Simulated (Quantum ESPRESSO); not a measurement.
# Near-edge structure at the O K edge of SrAs2O6 (P-31m), part 2 of 4

What does one-electron theory with a core hole give for the O K edge of SrAs2O6 (P-31m)?

Quantum ESPRESSO 7.5; X-ray absorption near-edge structure, plane-wave PAW LDA, one-electron final states by a Lanczos continued fraction.

So far. Step 2 (Ground state of the crystal): The mesh shows a gap of 3.53 eV, so the hole is first treated in a charged cell, without the excited electron. Step 3 (Spectrum without a core hole, O atom 4): Main maxima below 24 eV (height): 1.6 eV (1.98), 7.9 eV (2.19), 10.7 eV (1.39) and 14.7 eV (0.78). A K edge sees empty p states on the absorber.

## 6. The atom with a core hole

Level of this step: all-electron atom with a core hole and its PAW potential, LDA, scalar-relativistic (Quantum ESPRESSO).

The final state has one core electron fewer, so a PAW data set is made for an atom with that hole.

The input, O.lda-n-kjpaw-1sch.ld1.in:

```
&input
   title='O', zed=8., rel=1, iswitch=3, dft='PZ',
   config='1s1 2s2 2p5'
/
&inputp
   file_pseudopw='O.lda-n-kjpaw-1sch.UPF', author='',
   lpaw=.true.,
   pseudotype=3,
   lloc=-1,
   rcloc=1.1,
   which_augfun='PSQ',
   rmatch_augfun_nc=.true.,
   nlcc=.true.,
   new_core_ps=.true.,
   rcore=0.7,
   tm=.true.,
   zval=7,
   lgipaw_reconstruction=.true., use_paw_as_gipaw=.true.
/
4
2S  1  0  2.00  0.00  1.00  1.30  0.0
2S  1  0  0.00  1.00  1.00  1.30  0.0
2P  2  1  5.00  0.00  0.90  1.35  0.0
2P  2  1  0.00  0.05  0.90  1.35  0.0
```

On the command line:

```console
> ld1.x < O.lda-n-kjpaw-1sch.ld1.in > O.lda-n-kjpaw-1sch.ld1.out
```

The log of the run:

```text
     [... banner and references ...]
PAW data will be used for GIPAW calculation
     --------------------------- All-electron run ----------------------------

     O
     scalar relativistic calculation

     atomic number is  8.00
     dft =PZ   lsd =0 sic =0 latt =0  beta=0.20 tr2=1.0E-14
     Exchange-correlation= PZ
                           (   1   1   0   0   0   0   0)
     mesh =1095 r(mesh) =  99.04343 a.u. xmin = -7.00 dx = 0.01250
     1 Ry =  13.60569312 eV, c = 137.03599908

     n l     nl                  e(Ry)          e(Ha)          e(eV)
     1 0     1S 1( 1.00)       -41.9355       -20.9678      -570.5619
     2 0     2S 1( 2.00)        -1.9275        -0.9637       -26.2246
     2 1     2P 1( 5.00)        -0.8665        -0.4332       -11.7888

     final scf error:  4.0E-15 reached in  24 iterations

     Etot =    -110.050736 Ry,     -55.025368 Ha,   -1497.316544 eV

     Ekin =     109.503055 Ry,      54.751527 Ha,    1489.864957 eV
     Encl =    -270.735536 Ry,    -135.367768 Ha,   -3683.544616 eV
     Eh   =      63.959833 Ry,      31.979916 Ha,     870.217855 eV
     Exc  =     -12.778088 Ry,      -6.389044 Ha,    -173.854739 eV

     normalization and overlap integrals

     s(1S/1S) =  1.000000  <r> =   0.1934  <r2> =    0.0503  r(max) =   0.1266
     s(1S/2S) = -0.000240
     s(2S/2S) =  1.000000  <r> =   1.0741  <r2> =    1.4086  r(max) =   0.8151
     s(2P/2P) =  1.000000  <r> =   1.0981  <r2> =    1.6070  r(max) =   0.7104

     ------------------------ End of All-electron run ------------------------

     --------------------- Generating PAW atomic setup --------------------

      Generating local potential from pseudized AE potential:
      Matching radius rcloc =   1.1000

[...]
(   1   1   0   0   0   0   0)
     mesh =1095 r(mesh) =  99.04343 a.u. xmin = -7.00 dx = 0.01250
     1 Ry =  13.60569312 eV, c = 137.03599908

     n l     nl                  e(Ry)          e(Ha)          e(eV)
[...]
final scf error:  4.0E-15 reached in  24 iterations

     Etot =    -110.050736 Ry,     -55.025368 Ha,   -1497.316544 eV

     Ekin =     109.503055 Ry,      54.751527 Ha,    1489.864957 eV
     Encl =    -270.735536 Ry,    -135.367768 Ha,   -3683.544616 eV
     Eh   =      63.959833 Ry,      31.979916 Ha,     870.217855 eV
     Exc  =     -12.778088 Ry,      -6.389044 Ha,    -173.854739 eV

     normalization and overlap integrals

     s(1S/1S) =  1.000000  <r> =   0.1934  <r2> =    0.0503  r(max) =   0.1266
     s(1S/2S) = -0.000240
     s(2S/2S) =  1.000000  <r> =   1.0741  <r2> =    1.4086  r(max) =   0.8151
     s(2P/2P) =  1.000000  <r> =   1.0981  <r2> =    1.6070  r(max) =   0.7104

     ------------------------ End of All-electron run ------------------------

     ---------------------- Testing the pseudopotential ----------------------

     O
     scalar relativistic calculation

     atomic number is  8.00   valence charge is  7.00
     dft = SLA  PZ   NOGX NOGC   lsd =0 sic =0 latt =0  beta=0.20 tr2=1.0E-14
     mesh =1095 r(mesh) =  99.04343 xmin = -7.00 dx = 0.01250

     n l     nl             e AE (Ry)        e PS (Ry)    De AE-PS (Ry)
     1 0     2S   1( 2.00)       -1.92747       -1.92748        0.00000
     2 1     2P   1( 5.00)       -0.86646       -0.86647        0.00001

     eps = 5.9E-18  iter =  4

     Etot =    -110.050736 Ry,     -55.025368 Ha,   -1497.316544 eV
     Etotps =   -50.907907 Ry,     -25.453954 Ha,    -692.637362 eV

     Ekin =      48.297585 Ry,      24.148792 Ha,     657.122117 eV
     Encl =    -128.150435 Ry,     -64.075217 Ha,   -1743.575486 eV
     Ehrt =      41.723026 Ry,      20.861513 Ha,     567.670689 eV
     Ecxc =     -12.778083 Ry,      -6.389042 Ha,    -173.854681 eV
     (Ecc =      -0.066544 Ry,      -0.033272 Ha,      -0.905381 eV)

     ---------------------- End of pseudopotential test ----------------------
```

Run time: 0.71 s. Hardware: 1 MPI rank of Intel Xeon Platinum 8559C (Emerald Rapids), shared host; peak memory 0.13 GiB.

Removing the core electron and adding it to the valence shell costs the free atom 530.6 eV.

## 7. Cell with FCH, O atom 4

The holes are 4.9 Å apart. The excited electron is left out and a uniform background balances the charge.

The input, scf.in:

```
&control
   calculation='scf', prefix='x', pseudo_dir='../pp', outdir='tmp', tprnfor=.true.
/
&system
   ibrav=0, nat=9, ntyp=4, nbnd=32
   ecutwfc=50, ecutrho=360
   occupations='fixed'
   tot_charge=1
/
&electrons
   conv_thr=9.0e-08, electron_maxstep=120
   mixing_beta=0.5
/
ATOMIC_SPECIES
Sr 1.0 Sr.lda-spn-kjpaw.UPF
As 1.0 As.lda-n-kjpaw.UPF
O0 1.0 O.lda-n-kjpaw-1sch.UPF
O 1.0 O.lda-n-kjpaw.UPF
CELL_PARAMETERS angstrom
  4.87850429 0.00000000 0.00000000
  -2.43925215 4.22490865 0.00000000
  0.00000000 0.00000000 5.45107397
ATOMIC_POSITIONS crystal
Sr   0.00000000 0.00000000 0.00000000
As   0.66666667 0.33333333 0.50000000
As   0.33333333 0.66666667 0.50000000
O0   0.61644588 0.00000000 0.69059964
O    0.38355412 0.00000000 0.30940036
O    0.61644588 0.61644588 0.30940036
O    0.38355412 0.38355412 0.69059964
O    0.00000000 0.38355412 0.30940036
O    0.00000000 0.61644588 0.69059964
K_POINTS automatic
4 4 4 0 0 0
```

On the command line:

```console
> OMP_NUM_THREADS=1 mpirun --oversubscribe --bind-to none -np 4 pw.x -nk 4 -in scf.in > scf.out
```

The log of the run:

```text
     [... banner and references ...]
[banner, memory and clock lines left out]
using ibrav=0 with symmetry is DISCOURAGED, use correct ibrav instead

     G-vector sticks info

     bravais-lattice index     =            0
     lattice parameter (alat)  =       9.2190  a.u.
     unit-cell volume          =     758.1981 (a.u.)^3
     number of atoms/cell      =            9
     number of atomic types    =            4
     number of electrons       =        56.00
     number of Kohn-Sham states=           32
     kinetic-energy cutoff     =      50.0000  Ry
     charge density cutoff     =     360.0000  Ry
     scf convergence threshold =      9.0E-08
     mixing beta               =       0.5000
     number of iterations used =            8  plain     mixing
     Exchange-correlation= SLA  PZ   NOGX NOGC
                           (   1   1   0   0   0   0   0)

     celldm(1)=   9.219037  celldm(2)=   0.000000  celldm(3)=   0.000000
     celldm(4)=   0.000000  celldm(5)=   0.000000  celldm(6)=   0.000000

     crystal axes: (cart. coord. in units of alat)
               a(1) = (   1.000000   0.000000   0.000000 )
               a(2) = (  -0.500000   0.866025   0.000000 )
               a(3) = (   0.000000   0.000000   1.117366 )

     reciprocal axes: (cart. coord. in units 2 pi/alat)
               b(1) = (  1.000000  0.577350 -0.000000 )
               b(2) = (  0.000000  1.154701  0.000000 )
               b(3) = (  0.000000 -0.000000  0.894962 )

     PseudoPot. #1 for Sr:     Pseudo is Projector augmented-wave + core cor, Zval = 10.0

     PseudoPot. #2 for As:     Pseudo is Projector augmented-wave + core cor, Zval =  5.0

     ../pp/O.lda-n-kjpaw-1sch.UPF
[...]
iteration # 12     ecut=    50.00 Ry     beta= 0.50
     Davidson diagonalization with overlap
     ethr =  4.41E-10,  avg # of iterations =  3.0

     total energy              =    -848.11311233 Ry
     estimated scf accuracy    <       0.00000013 Ry

     iteration # 13     ecut=    50.00 Ry     beta= 0.50
     Davidson diagonalization with overlap
     ethr =  2.28E-10,  avg # of iterations =  2.2

     End of self-consistent calculation

          k = 0.0000 0.0000 0.0000 (  4529 PWs)   bands (ev):

   -25.5486 -17.2573 -14.1499 -12.1218 -11.9311 -11.0342 -10.4914  -7.6811
    -7.4817  -7.4530  -6.8648  -3.0492  -2.4063  -1.3431  -0.5271  -0.3817
     0.4052   1.4008   2.1715   2.5893   3.6955   3.9374   4.3642   4.4856
     4.8995   4.9558   5.0963   5.1703   8.2815   9.8935  13.0308  13.1235

     [... bands of 23 further k-points ...]

     highest occupied, lowest unoccupied level (ev):     5.4008    8.2815

!    total energy              =    -848.11311235 Ry
     total all-electron energy =    -16242.847850 Ry
     estimated scf accuracy    <       0.00000001 Ry

     The total energy is the sum of the following terms:
     one-electron contribution =     -96.49120135 Ry
     hartree contribution      =      83.30196141 Ry
     xc contribution           =     -86.96117806 Ry
     ewald contribution        =    -216.35343206 Ry
     one-center paw contrib.   =    -531.60926228 Ry

     convergence has been achieved in  13 iterations

     Forces acting on atoms (cartesian axes, Ry/au):

     atom    1 type  1   force =     0.00626527    0.00000000    0.02838472
     atom    2 type  2   force =    -0.04655936    0.15065362   -0.13162986
     atom    3 type  2   force =    -0.04655936   -0.15065362   -0.13162986
[...]
atom    8 type  4   force =    -0.00367499   -0.02533031    0.00170657
     atom    9 type  4   force =     0.01077719    0.01108862    0.03872401

     Total force =     0.326112     Total SCF correction =     0.000192

     XML data file, charge density, pseudopotentials, collected wavefunctions
```

Elapsed: 22 s, on 4 MPI ranks; peak memory 0.2 GiB.

Energy with the hole: -220995.203 eV, cores included.

[end of part 2 of 4]

[Banner, clock and machine lines of the logs are left out without a mark of their own.]

[Logs are printed without paths, hosts, clocks, repeated set-up lines and the standing remarks that a program may print on its own settings, such as how far it seeks lower states.]

[Hosts, paths, dates, database ids (printed as entryN), source tags and the programs' standing remarks are cut or masked in the printed files.]

[Lists of maxima count a maximum above −3 eV only where it reaches 4 % of the highest in the window and stands out from its surroundings by 2 % of it (1.5 % where it reaches 55 %); shoulders and weaker maxima are passed over, and of the rest the first, up to two pre-edge ones and the few strongest are named.]
